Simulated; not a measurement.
Computed results, one entry a study.

```
Cu2Se (Fm-3m): phonons and vibrational spectra
1.0
     0.00000    2.85915    2.85915
     2.85915    0.00000    2.85915
     2.85915    2.85915    0.00000
Cu Se
2 1
Direct
  0.75000 0.75000 0.75000
  0.25000 0.25000 0.25000
  0.00000 0.00000 0.00000
# method: DFT PBEsol, scalar-relativistic, plane waves, PAW; PAW set soft_1
# program: unnamed code
# settings of one run: cutoff 420 eV, 12×12×12 k-mesh, 4×4×4 q-mesh, Methfessel-Paxton occupations, smearing width 0.2 eV, PAW set soft 1
# cost: 4 runs, 15 min in all on 4 threads of Arm Neoverse V1, shared host (the runs of this entry)
# notes: The program’s warnings: phonon interpolation lacks dipole term, phonon interpolation lacks quadrupole term and unresolved pair at count. With no gap, or one that is small against the smearing, the frequencies hang on the k mesh and the smearing, most of all near Kohn anomalies. The PAW files were made for PBE and serve the other functionals too. These are harmonic frequencies at zero temperature: anharmonic shifts, linewidths and thermal expansion are left out.
# space group after relaxation (within 0.01 Å): Fm-3m
# volume per atom: 15.6 Å³
# electronic character: no gap on this mesh
# highest optical mode at the zone centre (no LO-TO term): 106 cm⁻¹
# lowest optical zone-centre mode: 96.4 cm⁻¹
# lowest mode on the q mesh (acoustic modes at Γ apart): -64.0 cm⁻¹
# highest frequency on the path or at a solved wavevector: 202 cm⁻¹
# imaginary modes on the 4×4×4 q mesh: yes
```

[Logs are printed without paths, hosts, clocks, repeated set-up lines and the standing remarks that a program may print on its own settings, such as how far it seeks lower states.]

[Hosts, paths, dates, database ids (printed as entryN), source tags and the programs' standing remarks are cut or masked in the printed files.]
